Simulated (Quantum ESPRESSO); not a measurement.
Entries from a set of simulations; values are calculated unless marked as measured.

### How NaI absorbs and reflects light

Symmetry: Fm-3m, No. 225, cubic system. The conventional cell has a = 6.473 Å, b = 6.473 Å, c = 6.473 Å, α = 90.00°, β = 90.00°, γ = 90.00°. I has 6 Na at 3.24 Å nearest. Nearest to Na lie 6 I at 3.24 Å. Farther neighbours and most contacts between anions are not listed.

```
I Na
1.0
     0.00000    3.23640    3.23640
     3.23640    0.00000    3.23640
     3.23640    3.23640    0.00000
I Na
1 1
Direct
  0.50000 0.50000 0.50000
  0.00000 0.00000 0.00000
```

- method: DFT, PBE, plane waves with norm-conserving potentials (PseudoDojo), scalar-relativistic, independent-particle optical response without local fields and without the non-local commutator (and 2 further levels or steps)
- program: Quantum ESPRESSO 7.5
- settings of one run: response mesh 9×9×9, line width 0.4 eV, cutoff 90 Ry
- cost: 4 runs, 23 min in all on 4 MPI ranks of Arm Neoverse N1, shared host (the runs of this entry)
- notes: Excitons and phonon-assisted transitions are missing, and so are local fields; PBE gaps are as a rule too small, which pulls the onset down and ε∞ up. Spin-orbit coupling is left out although heavy atoms are present. epsilon.x leaves out the commutator of the non-local potential, so its intensities are off, as a rule too high.
- electronic dielectric constant ε∞, mean over x, y and z (by symmetry where fewer were run) (independent particles): 3.35
- main peak of Im epsilon, first axis: 5.79 eV
- centre of weight of the strongest loss peak in the window, first axis: 13.9 eV

At this level (PBE, independent particles) NaI has ε∞ = 3.35 and n = 1.84 at 1550 nm, and Im ε peaks at 5.8 eV. Distinct maxima of Im ε, read by a parabola through the highest points, lie at 5.79 eV (5.9) and 7.36 eV (5.3).

[Machine, clock, banner and «Message from routine» lines are left out of the logs.]

[Logs are printed without paths, hosts, clocks, repeated set-up lines and the standing remarks that a program may print on its own settings, such as how far it seeks lower states.]

[Hosts, paths, dates, database ids (printed as entryN), source tags and the programs' standing remarks are cut or masked in the printed files.]
